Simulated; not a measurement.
# As_F in MgF2 (P4_2/mnm), charge +1

How does the lattice of MgF2 (P4_2/mnm) respond to As_F at charge +1, and which states lie at the filling edge? The model is a cell of 72 host atoms with 1 F taken out and 1 As put in.

Main program and level: unnamed code; plane-wave PAW DFT, PBEsol; relaxation and single points of a defect supercell at fixed charge in a uniform background.

**1. The starting structure**

The cell holds 72 atoms: 24 Mg, 47 F and 1 As. Cell: a = 9.279 Å, b = 9.279 Å, c = 9.191 Å, α = 90.0°, β = 90.0°, γ = 90.0°. It derives from MgF2 (space group P4_2/mnm). Nearest the centre at fractional (0.402, 0.598, 0.500): As28 at 0.00 Å, Mg25 at 1.99 Å, Mg62 at 2.00 Å, Mg68 at 2.00 Å, F48 at 2.58 Å, F35 at 2.82 Å, F9 at 2.82 Å, F29 at 2.82 Å. The cell carries charge +1.

Known beforehand: the electronic dielectric constant, (2.03, 2.03, 2.06), and the static one, (5.73, 5.73, 4.84), from a response run on this crystal (DFPT, PBEsol) at that run's own cell.

The cell's shortest repeat is 9.2 Å.

The total moment is held at 1 μB.

**2. Relaxation, PBEsol**

Random displacements of about 0.05 Å break the site symmetry at the start, so that the relaxation can reach a distorted minimum if there is one. Forces are taken at one point at (¼, ¼, ¼). The cell holds 1 electron fewer than the neutral one, with a uniform background that keeps it neutral on the whole. The electron count is odd, so at least one spin is unpaired; this run locks the moment at 1 μB.

Input file qp1_M1.relax/input.yaml:

```yaml
crystal:
  lattice:
    - [9.27873723, 0.0, 0.0]
    - [0.0, 9.27873723, 0.0]
    - [0.0, 0.0, 9.19092355]
  atoms:
    - { symbol: Mg, position: [0.25, 0.25, 0.16666667] }
    - { symbol: Mg, position: [0.0, 0.0, 0.0] }
    - { symbol: F, position: [0.34826869, 0.34826869, 0.0] }
    - { symbol: F, position: [0.40173131, 0.09826869, 0.16666667] }
    - { symbol: F, position: [0.15173131, 0.15173131, 0.0] }
    - { symbol: F, position: [0.09826869, 0.40173131, 0.16666667] }
    - { symbol: Mg, position: [0.25, 0.25, 0.5] }
    - { symbol: Mg, position: [0.0, 0.0, 0.33333333] }
    - { symbol: F, position: [0.34826869, 0.34826869, 0.33333333] }
    - { symbol: F, position: [0.40173131, 0.09826869, 0.5] }
    - { symbol: F, position: [0.15173131, 0.15173131, 0.33333333] }
    - { symbol: F, position: [0.09826869, 0.40173131, 0.5] }
    - { symbol: Mg, position: [0.25, 0.25, 0.83333333] }
    - { symbol: Mg, position: [0.0, 0.0, 0.66666667] }
    - { symbol: F, position: [0.34826869, 0.34826869, 0.66666667] }
    - { symbol: F, position: [0.40173131, 0.09826869, 0.83333333] }
    - { symbol: F, position: [0.15173131, 0.15173131, 0.66666667] }
    - { symbol: F, position: [0.09826869, 0.40173131, 0.83333333] }
    - { symbol: Mg, position: [0.25, 0.75, 0.16666667] }
    - { symbol: Mg, position: [0.0, 0.5, 0.0] }
    - { symbol: F, position: [0.34826869, 0.84826869, 0.0] }
    - { symbol: F, position: [0.40173131, 0.59826869, 0.16666667] }
    - { symbol: F, position: [0.15173131, 0.65173131, 0.0] }
    - { symbol: F, position: [0.09826869, 0.90173131, 0.16666667] }
    - { symbol: Mg, position: [0.25, 0.75, 0.5] }
    - { symbol: Mg, position: [0.0, 0.5, 0.33333333] }
    - { symbol: F, position: [0.34826869, 0.84826869, 0.33333333] }
    - { symbol: As, position: [0.40173131, 0.59826869, 0.5] }
    - { symbol: F, position: [0.15173131, 0.65173131, 0.33333333] }
    - { symbol: F, position: [0.09826869, 0.90173131, 0.5] }
    - { symbol: Mg, position: [0.25, 0.75, 0.83333333] }
    - { symbol: Mg, position: [0.0, 0.5, 0.66666667] }
    - { symbol: F, position: [0.34826869, 0.84826869, 0.66666667] }
    - { symbol: F, position: [0.40173131, 0.59826869, 0.83333333] }
    - { symbol: F, position: [0.15173131, 0.65173131, 0.66666667] }
    - { symbol: F, position: [0.09826869, 0.90173131, 0.83333333] }
    - { symbol: Mg, position: [0.75, 0.25, 0.16666667] }
    - { symbol: Mg, position: [0.5, 0.0, 0.0] }
    - { symbol: F, position: [0.84826869, 0.34826869, 0.0] }
    - { symbol: F, position: [0.90173131, 0.09826869, 0.16666667] }
    - { symbol: F, position: [0.65173131, 0.15173131, 0.0] }
    - { symbol: F, position: [0.59826869, 0.40173131, 0.16666667] }
    - { symbol: Mg, position: [0.75, 0.25, 0.5] }
    - { symbol: Mg, position: [0.5, 0.0, 0.33333333] }
    - { symbol: F, position: [0.84826869, 0.34826869, 0.33333333] }
    - { symbol: F, position: [0.90173131, 0.09826869, 0.5] }
    - { symbol: F, position: [0.65173131, 0.15173131, 0.33333333] }
    - { symbol: F, position: [0.59826869, 0.40173131, 0.5] }
    - { symbol: Mg, position: [0.75, 0.25, 0.83333333] }
    - { symbol: Mg, position: [0.5, 0.0, 0.66666667] }
    - { symbol: F, position: [0.84826869, 0.34826869, 0.66666667] }
    - { symbol: F, position: [0.90173131, 0.09826869, 0.83333333] }
    - { symbol: F, position: [0.65173131, 0.15173131, 0.66666667] }
    - { symbol: F, position: [0.59826869, 0.40173131, 0.83333333] }
    - { symbol: Mg, position: [0.75, 0.75, 0.16666667] }
    - { symbol: Mg, position: [0.5, 0.5, 0.0] }
    - { symbol: F, position: [0.84826869, 0.84826869, 0.0] }
    - { symbol: F, position: [0.90173131, 0.59826869, 0.16666667] }
    - { symbol: F, position: [0.65173131, 0.65173131, 0.0] }
    - { symbol: F, position: [0.59826869, 0.90173131, 0.16666667] }
    - { symbol: Mg, position: [0.75, 0.75, 0.5] }
    - { symbol: Mg, position: [0.5, 0.5, 0.33333333] }
    - { symbol: F, position: [0.84826869, 0.84826869, 0.33333333] }
    - { symbol: F, position: [0.90173131, 0.59826869, 0.5] }
    - { symbol: F, position: [0.65173131, 0.65173131, 0.33333333] }
    - { symbol: F, position: [0.59826869, 0.90173131, 0.5] }
    - { symbol: Mg, position: [0.75, 0.75, 0.83333333] }
    - { symbol: Mg, position: [0.5, 0.5, 0.66666667] }
    - { symbol: F, position: [0.84826869, 0.84826869, 0.66666667] }
    - { symbol: F, position: [0.90173131, 0.59826869, 0.83333333] }
    - { symbol: F, position: [0.65173131, 0.65173131, 0.66666667] }
    - { symbol: F, position: [0.59826869, 0.90173131, 0.83333333] }
  host:
    repeats: [2, 2, 3]
    atoms:
      - { symbol: Mg, position: [0.5, 0.5, 0.5] }
      - { symbol: Mg, position: [0.0, 0.0, 0.0] }
      - { symbol: F, position: [0.69653738, 0.69653738, 0.0] }
      - { symbol: F, position: [0.80346262, 0.19653738, 0.5] }
      - { symbol: F, position: [0.30346262, 0.30346262, 0.0] }
      - { symbol: F, position: [0.19653738, 0.80346262, 0.5] }
total_charge: 1
basis:
  ecutwfc: 420
  xc_grid: 2
hamiltonian:
  xc: pbesol
  pseudopotentials: { kind: paw, paw: { folder: soft_1 }, xc_functional: pbe }
kpoints:
  mp_grid: { grid: [1, 1, 1], shift: [0.25, 0.25, 0.25] }
magnetization:
  spin_polarized: true
  initial_magnetization: 1
  spin_locking: { lock_magnetization: hard }
scf:
  occupations: { method: fixed }
  max_iter: 80
output:
  forces: true
  charged_corrections:
    epsilon: [2.03, 2.03, 2.06]
    static_epsilon: [5.73, 5.73, 4.84]
    defect_position: [0.401731, 0.598269, 0.5]
relax:
  f_tol: 0.02
  max_steps: 80
  random_displacement: { amplitude: 0.05, seed: 1498 }
checkpoint:
  write: "../qp1_M1.relax.run"
  compress: false
  write_wavefunctions: true
  write_every: 100000
```

Run with:

```sh
$ dft run input.yaml --threads 4 --pin off --max-ram 15073MiB --backend cpu --events-out ev --progress --plain --runs-dir out
```

Numbers of over 12 decimals in the logs are rounded to 6 here.

The program printed:

```text
[... repeated set-up lines and file paths are left out, and long positions are rounded to six places ...]
Engine: dft, aarch64-unknown-linux-gnu
Pseudopotentials: kind: paw
Pseudopotential: Mg, paw, valence charge 10, recommended cutoff 420 eV (normal), soft_1/Mg.paw
Pseudopotential: F, paw, valence charge 7, recommended cutoff 420 eV (normal), soft_1/F.paw
Pseudopotential: As, paw, valence charge 15, recommended cutoff 420 eV (normal), soft_1/As.paw
Functional definition: PBEsol
  exchange = pbesol_x
  correlation = pbesol_c
Crystal: 72 atoms, lattice volume = 791.292 Å³
Basis set: ecut = 420 eV, 15483 PW (Γ), exchange–correlation on 128×128×128 points (8 copies of the dense FFT grid, shifted against one another)
Bands: 364, of which v1, the nominal top of the filled ones, is band 292 counted from 1 (291 counted from 0)
Symmetry: 1 space group operations
k-points: 1
Non-local potential: Mg, projectors of the file, l = 0: 3, l = 1: 2, l = 2: 1
Non-local potential: F, projectors of the file, l = 0: 2, l = 1: 2, l = 2: 1
Non-local potential: As, projectors of the file, l = 0: 2, l = 1: 2, l = 2: 3, l = 3: 1
PAW form: soft (Blöchl's): semilocal exchange-correlation on the pseudo side does not see the compensation charge
PAW frozen core: Mg, regenerated for the run's functional, and the local potential with it (the file was generated under x = pbe(κ = 0.804, μ = 0.219515), c = pbe(β = 0.066725))
PAW frozen core: F, regenerated for the run's functional, and the local potential with it (the file was generated under x = pbe(κ = 0.804, μ = 0.219515), c = pbe(β = 0.066725))
PAW frozen core: As, regenerated for the run's functional, and the local potential with it (the file was generated under x = pbe(κ = 0.804, μ = 0.219515), c = pbe(β = 0.066725))
PAW one-centre angular grid: Mg, 110 points (default); XC on 64 Gauss nodes
PAW one-centre angular grid: F, 110 points (default); XC on 64 Gauss nodes
PAW one-centre angular grid: As, 590 points (default); XC on 64 Gauss nodes
Initial density: superposition of atomic densities (chi_scale 0.1, normalization cell, long waves kept (reshape's long-wave potential 1.00 eV rms))
Starting moments: Σ|m| = 1 μB on 72 of 72 sites
Initial wavefunctions: pseudopotential atomic-orbital guess
Functional: x = pbesol(κ = 0.804, μ = 0.123457), c = pbesol(β = 0.046)
SCF iter   1: F=—  HF=-88486.422370 eV  |F-HF|=—  |Δ(HF+E_count)|=         —  Δρ=7.13e-2 (↑6.74e-2 ↓7.13e-2)  dr2=1.92e2  dr2_m=2.02e-1  M=1.000 μB ∫|m|=1.049 μB  β_m=0.30  ethr=3.10e-3  ⟨swp⟩=6.0  Hψ=2182  notcnv=0  defer=138
preconditioner: auto → Resta (q_TF=auto, 2.593 Å⁻¹)  ε∞=3.1  [insulator: Δε(μ)=0.044 eV  Ē_g=17.696 eV  n_scr=250 (ndim 8)  ℏωp=25.8 eV  f_vac=0.004  ε∞_Penn≈3.1]
spin=Collinear: Resta preconditioning applied to the charge; magnetization (m = ρ↑ − ρ↓) channel mixes plain (no charge-response kernel on spin).
SCF iter   2: F=—  HF=-88448.390912 eV  |F-HF|=—  |Δ(HF+E_count)|=    3.80e1  Δρ=4.00e-2 (↑3.74e-2 ↓4.00e-2)  dr2=5.14e1  dr2_m=1.17e-1  M=1.000 μB ∫|m|=1.053 μB  β_m=0.40  ethr=3.10e-3  ⟨swp⟩=3.0  Hψ=1328  notcnv=0  defer=140
SCF iter   3: F=—  HF=-88437.316770 eV  |F-HF|=—  |Δ(HF+E_count)|=    1.11e1  Δρ=2.12e-2 (↑1.91e-2 ↓2.12e-2)  dr2=1.05e1  dr2_m=2.16e-1  M=1.000 μB ∫|m|=1.138 μB  β_m=0.46  ethr=3.10e-3  ⟨swp⟩=3.0  Hψ=1328  notcnv=0  defer=140
SCF iter   4: F=—  HF=-88435.469234 eV  |F-HF|=—  |Δ(HF+E_count)|=    1.85e0  Δρ=1.02e-2 (↑9.35e-3 ↓1.02e-2)  dr2=3.14e0  dr2_m=7.00e-2  M=1.000 μB ∫|m|=1.108 μB  β_m=0.65  ethr=1.80e-3  ⟨swp⟩=2.0  Hψ=1173  notcnv=0  defer=141
SCF iter   5: F=—  HF=-88434.827599 eV  |F-HF|=—  |Δ(HF+E_count)|=   6.42e-1  Δρ=2.38e-3 (↑2.22e-3 ↓2.38e-3)  dr2=1.65e-1  dr2_m=8.63e-4  M=1.000 μB ∫|m|=1.080 μB  β_m=0.68  ethr=5.39e-4  ⟨swp⟩=3.0  Hψ=1658  notcnv=0  defer=141
SCF iter   6: F=—  HF=-88434.833964 eV  |F-HF|=—  |Δ(HF+E_count)|=   6.37e-3  Δρ=4.81e-3 (↑4.81e-3 ↓1.77e-3)  dr2=2.69e-1  dr2_m=3.16e-2  M=1.000 μB ∫|m|=1.306 μB  β_m=0.68  ethr=2.83e-5  ⟨swp⟩=3.0  Hψ=1178  notcnv=0  defer=141
SCF iter   7: F=—  HF=-88434.858075 eV  |F-HF|=—  |Δ(HF+E_count)|=   2.41e-2  Δρ=4.13e-3 (↑1.70e-3 ↓4.13e-3)  dr2=2.41e-1  dr2_m=1.62e-2  M=1.000 μB ∫|m|=1.272 μB  β_m=0.58  ethr=2.83e-5  ⟨swp⟩=3.0  Hψ=888  notcnv=0  defer=141
SCF iter   8: F=—  HF=-88434.896161 eV  |F-HF|=—  |Δ(HF+E_count)|=   3.81e-2  Δρ=3.37e-3 (↑3.37e-3 ↓3.30e-3)  dr2=6.44e-2  dr2_m=6.57e-2  M=1.000 μB ∫|m|=1.682 μB  β_m=0.79  ethr=2.83e-5  ⟨swp⟩=3.0  Hψ=887  notcnv=0  defer=141
SCF iter   9: F=—  HF=-88434.948521 eV  |F-HF|=—  |Δ(HF+E_count)|=   5.24e-2  Δρ=3.02e-3 (↑3.02e-3 ↓2.48e-3)  dr2=6.14e-2  dr2_m=4.16e-2  M=1.000 μB ∫|m|=1.769 μB  β_m=0.90  ethr=1.10e-5  ⟨swp⟩=3.0  Hψ=939  notcnv=0  defer=141
SCF iter  10: F=—  HF=-88434.997484 eV  |F-HF|=—  |Δ(HF+E_count)|=   4.90e-2  Δρ=1.48e-3 (↑1.48e-3 ↓1.37e-3)  dr2=3.72e-2  dr2_m=4.25e-3  M=1.000 μB ∫|m|=1.753 μB  β_m=0.68  ethr=1.05e-5  ⟨swp⟩=3.5  Hψ=1325  notcnv=0  defer=141
SCF iter  11: F=—  HF=-88434.991283 eV  |F-HF|=—  |Δ(HF+E_count)|=   6.20e-3  Δρ=1.44e-3 (↑1.44e-3 ↓4.31e-4)  dr2=1.05e-2  dr2_m=5.82e-3  M=1.000 μB ∫|m|=1.791 μB  β_m=0.66  ethr=6.37e-6  ⟨swp⟩=3.0  Hψ=982  notcnv=0  defer=141
SCF iter  12: F=—  HF=-88434.996999 eV  |F-HF|=—  |Δ(HF+E_count)|=   5.72e-3  Δρ=1.20e-3 (↑1.20e-3 ↓2.57e-4)  dr2=9.74e-3  dr2_m=3.26e-3  M=1.000 μB ∫|m|=1.814 μB  β_m=0.83  ethr=1.80e-6  ⟨swp⟩=3.0  Hψ=888  notcnv=0  defer=141
SCF iter  13: F=—  HF=-88435.002720 eV  |F-HF|=—  |Δ(HF+E_count)|=   5.72e-3  Δρ=7.94e-4 (↑7.94e-4 ↓1.64e-4)  dr2=6.84e-3  dr2_m=8.83e-4  M=1.000 μB ∫|m|=1.836 μB  β_m=0.88  ethr=1.67e-6  ⟨swp⟩=3.0  Hψ=988  notcnv=0  defer=141
SCF iter  14: F=—  HF=-88435.003022 eV  |F-HF|=—  |Δ(HF+E_count)|=   3.02e-4  Δρ=6.16e-4 (↑6.16e-4 ↓2.01e-4)  dr2=5.04e-3  dr2_m=4.14e-4  M=1.000 μB ∫|m|=1.841 μB  β_m=0.94  ethr=1.17e-6  ⟨swp⟩=2.0  Hψ=884  notcnv=0  defer=141
SCF iter  15: F=—  HF=-88435.002161 eV  |F-HF|=—  |Δ(HF+E_count)|=   8.62e-4  Δρ=4.22e-4 (↑4.22e-4 ↓1.08e-4)  dr2=1.49e-3  dr2_m=3.66e-4  M=1.000 μB ∫|m|=1.839 μB  β_m=0.62  ethr=8.64e-7  ⟨swp⟩=2.0  Hψ=884  notcnv=0  defer=141
SCF iter  16: F=—  HF=-88435.002338 eV  |F-HF|=—  |Δ(HF+E_count)|=   1.77e-4  Δρ=1.31e-4 (↑1.31e-4 ↓9.77e-5)  dr2=9.29e-5  dr2_m=7.56e-5  M=1.000 μB ∫|m|=1.842 μB  β_m=0.83  ethr=2.56e-7  ⟨swp⟩=3.0  Hψ=1275  notcnv=0  defer=141
SCF iter  17: F=—  HF=-88435.002476 eV  |F-HF|=—  |Δ(HF+E_count)|=   1.38e-4  Δρ=4.86e-5 (↑3.04e-5 ↓4.86e-5)  dr2=1.62e-5  dr2_m=7.92e-6  M=1.000 μB ∫|m|=1.846 μB  β_m=0.92  ethr=1.59e-8  ⟨swp⟩=3.0  Hψ=1442  notcnv=0  defer=141
[...]
relax step   8: F+E_penalty+E_count = -88441.84385854 eV  Δ(F+E_penalty+E_count) = -2.291e-2 eV  max|allowed force component| = 3.614e-1 eV/Å  Δτ_max = 0.1607 Å  (11 SCF iters, dr2 threshold 2.19e-5 eV, accepted)
relax step   9: F+E_penalty+E_count = -88441.89308111 eV  Δ(F+E_penalty+E_count) = -4.922e-2 eV  max|allowed force component| = 3.069e-1 eV/Å  Δτ_max = 0.1123 Å  (10 SCF iters, dr2 threshold 1.00e-4 eV, accepted)
relax step  10: F+E_penalty+E_count = -88441.90128554 eV  Δ(F+E_penalty+E_count) = -8.204e-3 eV  max|allowed force component| = 6.513e-1 eV/Å  Δτ_max = 0.1932 Å  (7 SCF iters, dr2 threshold 6.79e-5 eV, accepted)
relax step  11: F+E_penalty+E_count = -88442.01117220 eV  Δ(F+E_penalty+E_count) = -1.099e-1 eV  max|allowed force component| = 1.866e-1 eV/Å  Δτ_max = 0.0803 Å  (6 SCF iters, dr2 threshold 1.00e-4 eV, accepted)
relax step  12: F+E_penalty+E_count = -88442.07836089 eV  Δ(F+E_penalty+E_count) = -6.719e-2 eV  max|allowed force component| = 2.058e-1 eV/Å  Δτ_max = 0.2000 Å  (8 SCF iters, dr2 threshold 2.86e-6 eV, accepted)
relax step  13: F+E_penalty+E_count = -88442.08695364 eV  Δ(F+E_penalty+E_count) = -8.593e-3 eV  max|allowed force component| = 1.377e-1 eV/Å  Δτ_max = 0.0673 Å  (7 SCF iters, dr2 threshold 3.48e-6 eV, accepted)
relax step  14: F+E_penalty+E_count = -88442.08998834 eV  Δ(F+E_penalty+E_count) = -3.035e-3 eV  max|allowed force component| = 4.712e-2 eV/Å  Δτ_max = 0.0337 Å  (5 SCF iters, dr2 threshold 8.50e-6 eV, accepted)
relax step  15: F+E_penalty+E_count = -88442.09138566 eV  Δ(F+E_penalty+E_count) = -1.397e-3 eV  max|allowed force component| = 2.194e-2 eV/Å  Δτ_max = 0.0090 Å  (6 SCF iters, accepted)
SCF iter   1: F=—  HF=-88442.089685 eV  |F-HF|=—  |Δ(HF+E_count)|=         —  Δρ=9.84e-5 (↑9.55e-5 ↓9.84e-5)  dr2=1.52e-4  dr2_m=2.25e-6  M=1.000 μB ∫|m|=1.064 μB  β_m=0.30  ethr=4.54e-7  ⟨swp⟩=4.0  Hψ=1293  notcnv=0  defer=141
SCF iter   2: F=—  HF=-88442.089660 eV  |F-HF|=—  |Δ(HF+E_count)|=   2.47e-5  Δρ=6.81e-5 (↑6.55e-5 ↓6.81e-5)  dr2=7.00e-5  dr2_m=1.12e-6  M=1.000 μB ∫|m|=1.064 μB  β_m=0.60  ethr=2.61e-8  ⟨swp⟩=2.0  Hψ=1171  notcnv=0  defer=134
SCF iter   3: F=—  HF=-88442.091469 eV  |F-HF|=—  |Δ(HF+E_count)|=   1.81e-3  Δρ=8.74e-6 (↑8.72e-6 ↓8.74e-6)  dr2=1.27e-6  dr2_m=3.22e-8  M=1.000 μB ∫|m|=1.064 μB  β_m=0.71  ethr=1.20e-8  ⟨swp⟩=2.0  Hψ=1132  notcnv=0  defer=134
SCF iter   4: F=—  HF=-88442.091469 eV  |F-HF|=—  |Δ(HF+E_count)|=   4.53e-7  Δρ=4.72e-6 (↑4.72e-6 ↓4.60e-6)  dr2=3.53e-7  dr2_m=2.00e-9  M=1.000 μB ∫|m|=1.064 μB  β_m=0.67  ethr=2.18e-10  ⟨swp⟩=2.0  Hψ=1129  notcnv=0  defer=134
SCF iter   5: F=-88442.091469 eV  HF=-88442.091469 eV  |F-HF|=2.66e-9  |Δ(HF+E_count)|=   5.55e-8  Δρ=8.48e-7 (↑7.94e-7 ↓8.48e-7)  dr2=1.74e-8  dr2_m=4.82e-10  M=1.000 μB ∫|m|=1.064 μB  ethr=1.72e-11  ⟨swp⟩=4.0  Hψ=2103  notcnv=0
SCF 16 converged in 5 iterations: F = -88442.091469 eV  dr2 = 1.74e-8
relax step  16: F+E_penalty+E_count = -88442.09146929 eV  Δ(F+E_penalty+E_count) = -8.363e-5 eV  max|allowed force component| = 2.294e-3 eV/Å  Δτ_max = 0.0028 Å  (5 SCF iters, accepted)
NSCF: frozen V_eff on 1 k-points
the band table was solved once a step of the walk had ended and its energy, with any forces and stress, was formed, with the checks that follow a solve (2997 applications of the Hamiltonian). They found nothing against the state; [...]
SCF converged after 5 iterations
Magnetization: 1.0000 μB (292.0000 up, 291.0000 down)
Absolute magnetization: 1.0627 μB (∫|ρ↑−ρ↓|, with the PAW one-centre terms)
Spin contamination: 0.0024 ħ² per cell (⟨S²⟩ above its minimum at these occupations)
Per-site moments (μB) at R_I (Å): [(5.6160800118236387e-5, 0.815233), (5.913926856969939e-6, 0.813776), (0.00019503, 0.819399), [... 69 left out ...]
Free energy (F): -88442.091469 eV
Harris-Foulkes:  -88442.091469 eV  (|F-HF|=2.66e-9)
Internal energy: -88442.091469 eV  (E = F + TS)
E sigma→0 (E₀):  -88442.091469 eV
Fermi energy:    5.780553 (↑ 5.543117, ↓ 5.780553) eV
--- Per-component energies (eV) ---
  E_band       = -9987.599331
  E_kinetic    = 11147.008036
  E_local      = -67313.813766  (includes V_loc(G=0)·N_el)
  E_nonlocal   = 8407.237024
  E_hartree    = 23926.124087
  E_xc         = -4296.991173
  E_vxc        = -5533.646923  (∫ρ·V_xc dr)
  E_paw        = -18244.269477  (= ΣΔE_a)
  E_vpaw       = -4546.661930  (= ΣTr[D̂ρ^β])
  E_aug_tail   = 0.028589  (compensation charges beyond the density's cutoff)
  E_ewald      = -42071.788721
  E_core_change = 4.373931  (= ΣΔE_core)
  E_smearing   = -0.000000  (= −TS)
  E_closure    = 0.000000  (closes the sum)
  E_deformation_potential = 13.130461  (in the stress; not in F)
  Σ components = -88442.091469   (vs F -88442.091469, Δ=0.00e0)
--- Forces (eV/Å), atoms counted from 1 ---
  atom   1  Mg     0.00072070     0.00010946     0.00157064
  atom   2  Mg     0.00061938    -0.00010425     0.00017232
  [... 12 atoms left out ...]
  atom  15  F     -0.00077511    -0.00054210     0.00038956
  [... 9 atoms left out ...]
  atom  25  Mg     0.00018300     0.00118457    -0.00056277
  [... 2 atoms left out ...]
  atom  28  As    -0.00039147     0.00008005     0.00046051
  atom  29  F     -0.00071954    -0.00041740    -0.00045558
  [... 3 atoms left out ...]
  atom  33  F      0.00034694     0.00016907     0.00023562
  [... 1 atom left out ...]
  atom  35  F      0.00015212    -0.00005427     0.00052976
  [... 12 atoms left out ...]
  atom  48  F     -0.00024260    -0.00065853    -0.00041628
  [... 13 atoms left out ...]
  atom  62  Mg    -0.00005292     0.00044852     0.00068705
  [... 5 atoms left out ...]
  atom  68  Mg     0.00056950    -0.00009692    -0.00079530
  [... 2 atoms left out ...]
  atom  71  F      0.00109286     0.00118775     0.00095346
  [... 1 atom left out ...]
  max |Σ_I F_I| component: 1.03e-4 eV/Å
--- Charged-cell corrections in eV (Makov–Payne, q = +1.000 e, ε = [5.730, 5.730, 4.840]) ---
  F (periodic)     = -88442.091469  (uncorrected; the corrections below are reported, never added to it)
  E_corr1          = +0.406973  (monopole, q²α_M/2ε̄L, of the cell on which ε is isotropic)
  F Makov-Payne    = -88441.684497  (F + E_corr1; no measured alignment; for a localised charge, not one spread in a band: unchecked)
  no potential alignment in this run, which stands beside a crystal: run the host's input off dft write-host-input, and read the two finished runs by dft place-levels (neither reads a slab, a wire or a sheet, whose cell leaves a vacuum)
--- Band table (eV) ---
  k-point 0 ↑: bands = ["-68.2632", "-68.2107", "-68.2100", "-68.1018", [... 356 left out ...] "18.0016", "18.0733", "18.1136", "18.1634"]
  k-point 0 ↓: bands = ["-68.2633", "-68.2107", "-68.2100", "-68.0956", [... 356 left out ...] "18.0092", "18.0978", "18.1302", "18.1799"]
--- Relaxed structure (16 steps of the walk, 16 accepted, 0 SCFs on fresh bases) ---
  F+E_penalty+E_count = -88442.09146929 eV   max|allowed force component| = 2.294e-3 eV/Å
  atoms:
    - { symbol: Mg, position: [0.249121, 0.246350, 0.164623] }
    - { symbol: Mg, position: [0.001877, -0.003218, -0.000128] }
    [... 12 atoms left out ...]
    - { symbol: F, position: [0.367081, 0.323546, 0.671943] }
    [... 9 atoms left out ...]
    - { symbol: Mg, position: [0.224685, 0.798567, 0.500147] }
    [... 2 atoms left out ...]
    - { symbol: As, position: [0.332978, 0.567540, 0.499514] }
    - { symbol: F, position: [0.122723, 0.678536, 0.323221] }
    [... 3 atoms left out ...]
    - { symbol: F, position: [0.347543, 0.852517, 0.667017] }
    [... 1 atom left out ...]
    - { symbol: F, position: [0.122713, 0.678612, 0.676562] }
    [... 12 atoms left out ...]
    - { symbol: F, position: [0.618293, 0.401780, 0.499958] }
    [... 13 atoms left out ...]
    - { symbol: Mg, position: [0.523896, 0.473024, 0.320774] }
    [... 5 atoms left out ...]
    - { symbol: Mg, position: [0.523823, 0.473316, 0.678968] }
    [... 2 atoms left out ...]
    - { symbol: F, position: [0.648610, 0.647159, 0.664184] }
    [... 1 atom left out ...]
```

It took 11 min on 4 threads of Arm Neoverse V1, shared host; peak memory 3.2 GiB; 42 min of CPU time.

(Part 1 of 2 ends here.)

[Logs are printed without paths, hosts, clocks, repeated set-up lines and the standing remarks that a program may print on its own settings, such as how far it seeks lower states.]

[Hosts, paths, dates, database ids (printed as entryN), source tags and the programs' standing remarks are cut or masked in the printed files.]

[A defect's name tells the site on which it was built; relaxed atoms can leave that site.]

[For some hosts the program warned that the k-mesh of the response run may be too coarse for force constants and the static dielectric constant; such warnings are not shown here.]
